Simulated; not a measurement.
# GaP (F-43m) under biaxial strain in the (001) plane

Aim: how do the optical modes of GaP (F-43m) shift and split under this strain?

Program: an electronic-structure code. Level of theory: DFT LDA, scalar-relativistic, plane waves, PAW; PAW set soft_1. Results are calculated unless marked as measured.

Most raw output is cut from this account.

### 1. Starting point

The structure is cubic, space group F-43m (No. 216). Conventional cell: a = 5.451 Å, b = 5.451 Å, c = 5.451 Å, α = 90.00°, β = 90.00°, γ = 90.00°. P has 4 Ga at 2.36 Å nearest. Nearest to Ga lie 4 P at 2.36 Å. Farther neighbours are not listed.

### 2. Bringing the structure to rest

Harmonic phonons are second derivatives at a point where the forces vanish, and they are wanted at zero stress, so atoms and cell are relaxed first.

Input file input.yaml:

```yaml
crystal:
  lattice:
    - [0.0, 2.72525, 2.72525]
    - [2.72525, 0.0, 2.72525]
    - [2.72525, 2.72525, 0.0]
  atoms:
    - { symbol: P, position: [0.75, 0.75, 0.75] }
    - { symbol: Ga, position: [0.0, 0.0, 0.0] }
kpoints:
  mp_grid: { grid: [8, 8, 8] }
hamiltonian:
  xc: lda
  pseudopotentials: { kind: paw, paw: { folder: soft_1 }, xc_functional: pbe }
scf:
  occupations: { method: gaussian, width: 0.02 }
output:
  forces: true
  stress: true
  eigenvalues: true
relax:
  adjacent_minimum: "off"
  f_tol: 0.005
  max_steps: 80
  cell: { stress_tol: 0.05 }
```

The run is started by

```
> dft run input.yaml --threads 4 --pin off --max-ram 10240MiB --backend cpu --events-out ev --progress --plain --runs-dir out
```

Run time: 2.4 s. Hardware: 4 threads of Intel Xeon 6975P-C (Granite Rapids), shared host; peak memory 0.39 GiB.

The steps of the relaxation:

| step | energy less that of the first step (eV) | largest force component (eV/Å) | pressure (GPa) | volume (Å³) |
| --- | --- | --- | --- | --- |
| 1 | 0.0000 | 0.0000 | -2.74 | 40.48 |
| 2 | -0.0106 | 0.0000 | -0.86 | 39.56 |
| 3 | -0.0116 | 0.0000 | 0.05 | 39.16 |
| 4 | -0.0116 | 0.0000 | 0.00 | 39.18 |
| 5* | -0.0115 | 0.0000 | 0.00 | 39.18 |

Relaxation steps marked * repeat the geometry before them on a plane-wave basis chosen anew for their cell, so energy and pressure can jump there.

The run keeps the 24 symmetry operations that it works with, so distortions that break them were not tested.

| conventional cell, symmetrised | before | after | change |
| --- | --- | --- | --- |
| a (Å) | 5.451 | 5.391 | -1.1 % |
| b (Å) | 5.451 | 5.391 | -1.1 % |
| c (Å) | 5.451 | 5.391 | -1.1 % |
| volume (Å³/atom) | 20.24 | 19.59 | -3.2 % |

Final coordinates:

```xyz
2
Lattice="0.0000 2.6957 2.6957 2.6957 0.0000 2.6957 2.6957 2.6957 0.0000" Properties=species:S:1:pos:R:3 pbc="T T T"
P     4.0436    4.0436    4.0436
Ga    0.0000    0.0000    0.0000
```

Numbers from this step:

```yaml
pressure: -0.001128 GPa
gap_on_the_k_mesh: 1.430 eV
volume_per_atom: 19.59 Å³
```

In this step the volume went from 20.24 to 19.59 Å³/atom.

### 3. Tight relaxation

A first tight relaxation and response on 8×8×8 k points, not shown, drew a warning on the mesh, so the tight relaxation is repeated on 12×12×12 points.

input.yaml, the sections that differ from step 2:

```yaml
crystal:
  lattice:
    - [0.0, 2.6957057116, 2.6957057116]
    - [2.6957057116, 0.0, 2.6957057116]
    - [2.6957057116, 2.6957057116, 0.0]
  atoms:
    - { symbol: P, position: [0.75, 0.75, 0.75] }
    - { symbol: Ga, position: [0.0, 0.0, 0.0] }
kpoints:
  mp_grid: { grid: [12, 12, 12] }
scf:
  occupations: { method: fixed }
relax:
  adjacent_minimum: "off"
  f_tol: 0.001
  max_steps: 60
  cell: { stress_tol: 0.01 }
# hamiltonian, output: as in step 2
```

Run time: 1.4 s. Hardware: 4 threads; peak memory 0.42 GiB.

Little changed from the start: no atom moved by 0.005 Å and no cell edge by 0.1 %.

This step gave:

| Item | Value |
| --- | --- |
| pressure | 0.002335 GPa |
| gap on the k-mesh | 1.387 eV |

The forces vanish by symmetry and the pressure is 0.002 GPa, within the tolerances set. The cell now holds 19.59 Å³/atom.

### 4. Modes at rest

The modes at rest are the reference of the series, and the response to a field gives the dielectric tensor and the Born charges.

Changes to input.yaml since step 3:

```diff
@@ -16,9 +16,6 @@
 output:
-  forces: true
-  stress: true
   eigenvalues: true
-relax:
-  adjacent_minimum: "off"
-  f_tol: 0.001
-  max_steps: 60
-  cell: { stress_tol: 0.01 }
+phonons:
+  method: dfpt
+  dielectric: true
+  rigid_motions: translations
```

Wall time 17 s (4 threads); peak memory 0.85 GiB; 63 s of CPU time.

Numbers from this step:

* sum-rule residual before enforcement: 1.03e-4 eV/Å²
* miss of the charge sum rule: 7.98e-5 e
* estimated error of the dielectric tensor: 0.03008
* estimated error of the Born charges: 0.01355 e
* point group: -43m
* highest optical mode at the zone centre (no LO-TO term): 365.0 cm⁻¹
* lowest optical zone-centre mode: 365.0 cm⁻¹
* mean high-frequency dielectric constant: 10.64
* largest Born charge (third of the trace): -2.047 e
* mean static dielectric constant: 12.48
* top of the zone-centre spectrum with the field: 395.3 cm⁻¹

Without the LO-TO term. Patterns of degenerate modes are one choice out of their space. Modes at Γ, with each element's share of the kinetic energy:

| mode | frequency (cm⁻¹) | symmetry | P % | Ga % |
| --- | --- | --- | --- | --- |
| 1 | 0.0 | acoustic | 31 | 69 |
| 2 | 0.0 | acoustic | 31 | 69 |
| 3 | 0.0 | acoustic | 31 | 69 |
| 4 | 365.0 | T2 | 69 | 31 |
| 5 | 365.0 | T2 | 69 | 31 |
| 6 | 365.0 | T2 | 69 | 31 |

Displacements in mode 4 (365.0 cm⁻¹), the largest set to 1:
```
P1   0.00  1.00  0.00
Ga2  0.00 -0.44  0.00
```

Optical modes at the zone centre, without and with the macroscopic field of the longitudinal modes; each column is sorted by frequency, so a row need not hold one and the same mode. Modes with and without the field, by row:

| rank among optical modes | no field (cm⁻¹) | q along (1, 0, 0) (cm⁻¹) |
| --- | --- | --- |
| 1 | 365 | 365 |
| 2 | 365 | 365 |
| 3 | 365 | 395.3 |

Born charge (rows field, columns displacement) (e), principal values of the symmetric part by kind of site:

| atom | atoms with these values | low | middle | high | mean |
| --- | --- | --- | --- | --- | --- |
| P1 | 1 | -2.05 | -2.05 | -2.05 | -2.05 |
| Ga2 | 1 | 2.05 | 2.05 | 2.05 | 2.05 |

In full for P1:

```
-2.05  0.00  0.00
 0.00 -2.05  0.00
 0.00  0.00 -2.05
```

High-frequency dielectric tensor:

```
10.64  0.00  0.00
 0.00 10.64  0.00
 0.00  0.00 10.64
```

Static dielectric tensor (ions relaxed, fixed cell):

```
12.48  0.00  0.00
 0.00 12.48  0.00
 0.00  0.00 12.48
```

Transverse modes. Lines of the infrared spectrum (strongest = 100):

| position (cm⁻¹) | label | relative intensity |
| --- | --- | --- |
| 365 | T2 | 100 |

Before it was imposed, the acoustic sum rule was missed by 1.0e-4 eV/Å² and the charge sum rule by 8.0e-5 e. Small misses are needed for a sound result but don't prove that mesh and cutoff are converged. The lowest optical mode is real, 365 cm⁻¹.

The log warns of the k mesh: “the force constants stand on the 12×12×12 k-mesh, whose period is 13.02 times the interband length at k = (0.0000, 0.0000, 0.0000), direct gap 1.881 eV, under 14: take them and everything formed from them as unconverged”. So the frequencies of this run count as unconverged too.

### 5. Relaxation of a member: biaxial strain of +4 % in the (001) plane

The cell takes a biaxial strain of +4 % in the (001) plane. The strained lengths are held, while the rest of the cell and the atoms relax.

input.yaml, the sections that differ from step 4:

```yaml
crystal:
  lattice:
    - [0.0, 2.80353394, 2.6214829937]
    - [2.80353394, 0.0, 2.6214829937]
    - [2.80353394, 2.80353394, 0.0]
  atoms:
    - { symbol: P, position: [0.75, 0.75, 0.75] }
    - { symbol: Ga, position: [0.0, 0.0, 0.0] }
  conventional_axes: [[-1, 1, 1], [1, -1, 1], [1, 1, -1]]
scf:
  occupations: { method: gaussian, width: 0.02 }
output:
  forces: true
  stress: true
  eigenvalues: true
relax:
  adjacent_minimum: "off"
  f_tol: 0.001
  max_steps: 60
  cell: { stress_tol: 0.01, fix: [a, b, gamma] }
# kpoints, hamiltonian: as in step 4
# phonons: removed
```

Run time: 7.7 s. Hardware: 4 threads; peak memory 0.51 GiB; 30 s of CPU time.

Step by step:

| step | energy less that of the first step (eV) | largest force component (eV/Å) | pressure (GPa) | volume (Å³) |
| --- | --- | --- | --- | --- |
| 1 | 0.0000 | 0.0000 | -4.14 | 41.21 |
| 2 | -0.0013 | 0.0000 | -3.63 | 40.90 |
| 3 | -0.0014 | 0.0000 | -3.46 | 40.81 |
| 4* | -0.0013 | 0.0000 | -3.46 | 40.81 |

Relaxation steps marked * repeat the geometry before them on a plane-wave basis chosen anew for their cell, so energy and pressure can jump there.

Forces are held to the 8 operations that the run works with; a distortion that breaks them can't arise in this run.

| conventional cell, symmetrised | before | after | change |
| --- | --- | --- | --- |
| a (Å) | 3.965 | 3.965 | -0.0 % |
| b (Å) | 3.965 | 3.965 | -0.0 % |
| c (Å) | 5.243 | 5.192 | -1.0 % |
| volume (Å³/atom) | 20.60 | 20.40 | -1.0 % |

The relaxed structure:

```
P Ga
1.0
     0.00000    2.80353    2.59589
     2.80353    0.00000    2.59589
     2.80353    2.80353    0.00000
P Ga
1 1
Direct
  0.75000 0.75000 0.75000
  0.00000 0.00000 0.00000
```

Numbers from this step:

* pressure: -3.460 GPa
* gap on the k-mesh: 0.7549 eV
* volume per atom: 20.40 Å³

The forces vanish by symmetry.

### 6. Zone-centre modes of the member: biaxial strain of +4 % in the (001) plane

The zone-centre modes follow for biaxial strain of +4 % in the (001) plane, with the response to a field.

input.yaml, the sections that differ from step 5:

```yaml
crystal:
  lattice:
    - [0.0, 2.80353394, 2.5958930895]
    - [2.80353394, 0.0, 2.5958930895]
    - [2.80353394, 2.80353394, 0.0]
  atoms:
    - { symbol: P, position: [0.75, 0.75, 0.75] }
    - { symbol: Ga, position: [0.0, 0.0, 0.0] }
scf:
  occupations: { method: fixed }
output:
  eigenvalues: true
phonons:
  method: dfpt
  dielectric: true
  rigid_motions: translations
# kpoints, hamiltonian: as in step 5
# relax: removed
```

Wall time 61 s (4 threads); peak memory 2 GiB; 3.7 min of CPU time.

Numbers from this step:

- sum-rule residual before enforcement: 1.47e-4 eV/Å²
- miss of the charge sum rule: 2.57e-4 e
- estimated error of the dielectric tensor: 0.03177
- estimated error of the Born charges: 0.01361 e
- point group: -42m
- highest optical mode at the zone centre (no LO-TO term): 344.6 cm⁻¹
- lowest optical zone-centre mode: 343.6 cm⁻¹
- mean high-frequency dielectric constant: 11.23
- largest Born charge (third of the trace): -2.135 e
- mean static dielectric constant: 13.40
- top of the zone-centre spectrum with the field: 379.0 cm⁻¹

Without the LO-TO term. Patterns of degenerate modes are one choice out of their space. Modes at Γ, with each element's share of the kinetic energy:

| mode | frequency (cm⁻¹) | symmetry | P % | Ga % |
| --- | --- | --- | --- | --- |
| 1 | 0.0 | acoustic | 31 | 69 |
| 2 | 0.0 | acoustic | 31 | 69 |
| 3 | 0.0 | acoustic | 31 | 69 |
| 4 | 343.6 | B2 | 69 | 31 |
| 5 | 344.6 | E | 69 | 31 |
| 6 | 344.6 | E | 69 | 31 |

Transverse modes. Lines of the infrared spectrum (strongest = 100):

| position (cm⁻¹) | relative intensity |
| --- | --- |
| 344 | 35 |
| 345 | 100 |

Without the LO-TO term the lowest optical mode is real, 344 cm⁻¹, and the highest lies at 344.6 cm⁻¹.

The log warns of the k mesh: “the force constants stand on the 12×12×12 k-mesh, whose period is 11.80 times the interband length at k = (0.0000, 0.0000, 0.0000), direct gap 1.250 eV, under 14: take them and everything formed from them as unconverged”. So the frequencies of this run count as unconverged too.

### 7. A member of the series: biaxial strain of -4 % in the (001) plane

The cell takes a biaxial strain of -4 % in the (001) plane. The strained lengths are held, while the rest of the cell and the atoms relax.

input.yaml, the sections that differ from step 6:

```yaml
crystal:
  lattice:
    - [0.0, 2.5878774832, 2.7671965316]
    - [2.5878774832, 0.0, 2.7671965316]
    - [2.5878774832, 2.5878774832, 0.0]
  atoms:
    - { symbol: P, position: [0.75, 0.75, 0.75] }
    - { symbol: Ga, position: [0.0, 0.0, 0.0] }
  conventional_axes: [[-1, 1, 1], [1, -1, 1], [1, 1, -1]]
scf:
  occupations: { method: gaussian, width: 0.02 }
output:
  forces: true
  stress: true
  eigenvalues: true
relax:
  adjacent_minimum: "off"
  f_tol: 0.001
  max_steps: 60
  cell: { stress_tol: 0.01, fix: [a, b, gamma] }
# kpoints, hamiltonian: as in step 6
# phonons: removed
```

It took 7.8 s on 4 threads; peak memory 0.5 GiB.

The steps of the relaxation:

| step | energy less that of the first step (eV) | largest force component (eV/Å) | pressure (GPa) | volume (Å³) |
| --- | --- | --- | --- | --- |
| 1 | 0.0000 | 0.0000 | 5.53 | 37.06 |
| 2 | -0.0014 | 0.0000 | 4.77 | 37.31 |
| 3 | -0.0015 | 0.0000 | 4.55 | 37.38 |
| 4* | -0.0015 | 0.0000 | 4.55 | 37.38 |

Relaxation steps marked * repeat the geometry before them on a plane-wave basis chosen anew for their cell, so energy and pressure can jump there.

The run keeps the 8 symmetry operations that it works with, so distortions that break them were not tested.

| conventional cell, symmetrised | before | after | change |
| --- | --- | --- | --- |
| a (Å) | 3.660 | 3.660 | +0.0 % |
| b (Å) | 3.660 | 3.660 | +0.0 % |
| c (Å) | 5.534 | 5.581 | +0.8 % |
| volume (Å³/atom) | 18.53 | 18.69 | +0.8 % |

Final coordinates:

```
P Ga
1.0
     0.00000    2.58788    2.79066
     2.58788    0.00000    2.79066
     2.58788    2.58788    0.00000
P Ga
1 1
Direct
  0.75000 0.75000 0.75000
  0.00000 0.00000 0.00000
```

Numbers from this step:

```
pressure          : 4.553 GPa
gap on the k-mesh : 0.9164 eV
volume per atom   : 18.69 Å³
```

The forces vanish by symmetry.

Between step 5 and this run (strain -4 %) the value for the gap on the k-mesh moves from 0.755 eV to 0.916 eV.

### 8. Zone-centre modes of the member: biaxial strain of -4 % in the (001) plane

The zone-centre modes follow for biaxial strain of -4 % in the (001) plane, with the response to a field.

input.yaml, the sections that differ from step 7:

```yaml
crystal:
  lattice:
    - [0.0, 2.5878774832, 2.79065606]
    - [2.5878774832, 0.0, 2.79065606]
    - [2.5878774832, 2.5878774832, 0.0]
  atoms:
    - { symbol: P, position: [0.75, 0.75, 0.75] }
    - { symbol: Ga, position: [0.0, 0.0, 0.0] }
scf:
  occupations: { method: fixed }
output:
  eigenvalues: true
phonons:
  method: dfpt
  dielectric: true
  rigid_motions: translations
# kpoints, hamiltonian: as in step 7
# relax: removed
```

It took 56 s on 4 threads; peak memory 1.8 GiB; 3.5 min of CPU time.

Numbers from this step:

* sum-rule residual before enforcement: 6.53e-5 eV/Å²
* miss of the charge sum rule: 7.18e-4 e
* estimated error of the dielectric tensor: 0.03160
* estimated error of the Born charges: 0.01451 e
* highest optical mode at the zone centre (no LO-TO term): 388.9 cm⁻¹
* lowest optical zone-centre mode: 380.9 cm⁻¹
* mean high-frequency dielectric constant: 10.54
* largest Born charge (third of the trace): -1.992 e
* mean static dielectric constant: 12.20
* top of the zone-centre spectrum with the field: 422.0 cm⁻¹

Without the LO-TO term. Patterns of degenerate modes are one choice out of their space. Modes at Γ, with each element's share of the kinetic energy:

| mode | frequency (cm⁻¹) | symmetry | P % | Ga % |
| --- | --- | --- | --- | --- |
| 1 | 0.0 | acoustic | 31 | 69 |
| 2 | 0.0 | acoustic | 31 | 69 |
| 3 | 0.0 | acoustic | 31 | 69 |
| 4 | 380.9 | E | 69 | 31 |
| 5 | 380.9 | E | 69 | 31 |
| 6 | 388.9 | B2 | 69 | 31 |

Transverse modes. Lines of the infrared spectrum (strongest = 100):

| position (cm⁻¹) | label | relative intensity |
| --- | --- | --- |
| 381 | E | 100 |
| 389 | B2 | 68 |

Without the LO-TO term the lowest optical mode is real, 381 cm⁻¹, and the highest lies at 388.9 cm⁻¹.

The log warns of the k mesh: “the force constants stand on the 12×12×12 k-mesh, whose period is 12.99 times the interband length at k = (0.0000, 0.0000, 0.0000), direct gap 2.057 eV, under 14: take them and everything formed from them as unconverged”. So the frequencies of this run count as unconverged too.

### 9. The series together

The members are set side by side, also those not shown above.

Stress is positive in compression; energies are extrapolated to zero smearing, and E0 is that at rest; the axis is the normal of the plane; the edges not held and the atoms are relaxed in each cell. State of the crystal along the series:

| strain (%) | in-plane stress (GPa) | free strain along [001] (%) | E - E0 (meV/atom) | gap on mesh (eV) | ε∞ along the axis | ε∞ across the axis, mean | ε0 along the axis | ε0 across the axis, mean | largest Born charge in size, a third of the trace (e) | top mode with the field, highest of q along x, y and z (cm⁻¹) |
| --- | --- | --- | --- | --- | --- | --- | --- | --- | --- | --- |
| -4 | 6.826 | 3.522 | 31.79 | 0.9164 | 11.1 | 10.26 | 13.07 | 11.76 | 1.992 | 422 |
| -3 | 4.949 | 2.652 | 17.5 | 1.038 | 10.94 | 10.31 | 12.87 | 11.89 | 2.002 | 415.2 |
| -2 | 3.19 | 1.776 | 7.612 | 1.157 | 10.8 | 10.4 | 12.71 | 12.05 | 2.015 | 408.4 |
| -1 | 1.544 | 0.8916 | 1.863 | 1.273 | 10.7 | 10.5 | 12.57 | 12.24 | 2.03 | 401.8 |
| 0 | 0.002335 | 0 | 0 | 1.387 | 10.64 | 10.64 | 12.48 | 12.48 | 2.047 | 395.3 |
| 1 | -1.437 | -0.9037 | 1.776 | 1.222 | 10.61 | 10.8 | 12.42 | 12.75 | 2.066 | 391.6 |
| 2 | -2.778 | -1.821 | 6.956 | 1.063 | 10.61 | 10.98 | 12.39 | 13.07 | 2.087 | 387.6 |
| 3 | -4.028 | -2.753 | 15.31 | 0.9071 | 10.66 | 11.21 | 12.41 | 13.44 | 2.11 | 383.4 |
| 4 | -5.19 | -3.703 | 26.62 | 0.7549 | 10.75 | 11.46 | 12.47 | 13.87 | 2.135 | 379 |

Without the LO-TO term; optical modes are counted from below at rest and tracked from member to member by their patterns, and modes that stay within 0.3 cm⁻¹ of each other stand once; labels, where given, are those at rest; the edges not held and the atoms are relaxed in each cell. Optical modes along the series:

| strain (%) | optical mode 1 T2, singlet (cm⁻¹) | optical mode 2 T2, doublet (cm⁻¹) |
| --- | --- | --- |
| -4 | 388.9 | 380.9 |
| -3 | 382.7 | 377.4 |
| -2 | 376.6 | 373.5 |
| -1 | 370.7 | 369.4 |
| 0 | 365 | 365 |
| 1 | 359.4 | 360.3 |
| 2 | 354 | 355.3 |
| 3 | 348.7 | 350.1 |
| 4 | 343.6 | 344.6 |

Value and slope at zero strain of a cubic (a lower polynomial where under five rows exist) through the rows within 2 % of rest. Slopes at rest:

| mode | frequency (cm⁻¹) | shift per percent of strain (cm⁻¹) | shift per GPa of compressive stress (cm⁻¹) |
| --- | --- | --- | --- |
| optical mode 1 T2, singlet | 365 | -5.65 | 3.8 |
| optical mode 2 T2, doublet | 365 | -4.57 | 3.07 |

### 10. What came out

```json
{
 "members": "9",
 "highest optical mode at the zone centre (no LO-TO term), at rest": "365.0 cm⁻¹",
 "biaxial modulus in the (001) plane": "149 GPa",
 "optical mode 1 T2, singlet, shift per percent": "-5.65 cm⁻¹",
 "optical mode 2 T2, doublet, shift per percent": "-4.57 cm⁻¹"
}
```

What this shows: The stress changes by 1.49 GPa for each percent, a biaxial modulus of 149 GPa in the (001) plane. For each percent the free edge responds with -0.90 %. The strain lowers the symmetry: the level at 365.0 cm⁻¹ splits, into 388.9 and 380.9 cm⁻¹ at -4 %. The fastest shift in the table of slopes is -5.7 cm⁻¹ for each percent (optical mode 1 T2, singlet), or 3.8 cm⁻¹ for each GPa of compressive stress. For small strain, the measured shift of a line that Raman or infrared light can see, divided by its slope, estimates the stress, if the state of stress is of this kind. For infrared-active modes these slopes hold for the transverse lines; longitudinal ones carry the field and shift otherwise. With the field response the log warns that the k mesh is coarse for the force constants too, so the frequencies are to be taken as unconverged. These are harmonic frequencies at zero temperature: anharmonic shifts, linewidths and thermal expansion are left out. The PAW files were made for PBE; the program adapts parts of them to the functional of the run, but their partial waves stay those of PBE, an approximation that was not tested in this session. Only the zone centre was solved, so an instability at another wavevector cannot show here.

[Logs are printed without paths, hosts, clocks, repeated set-up lines and the standing remarks that a program may print on its own settings, such as how far it seeks lower states.]

[Hosts, paths, dates, database ids (printed as entryN), source tags and the programs' standing remarks are cut or masked in the printed files.]
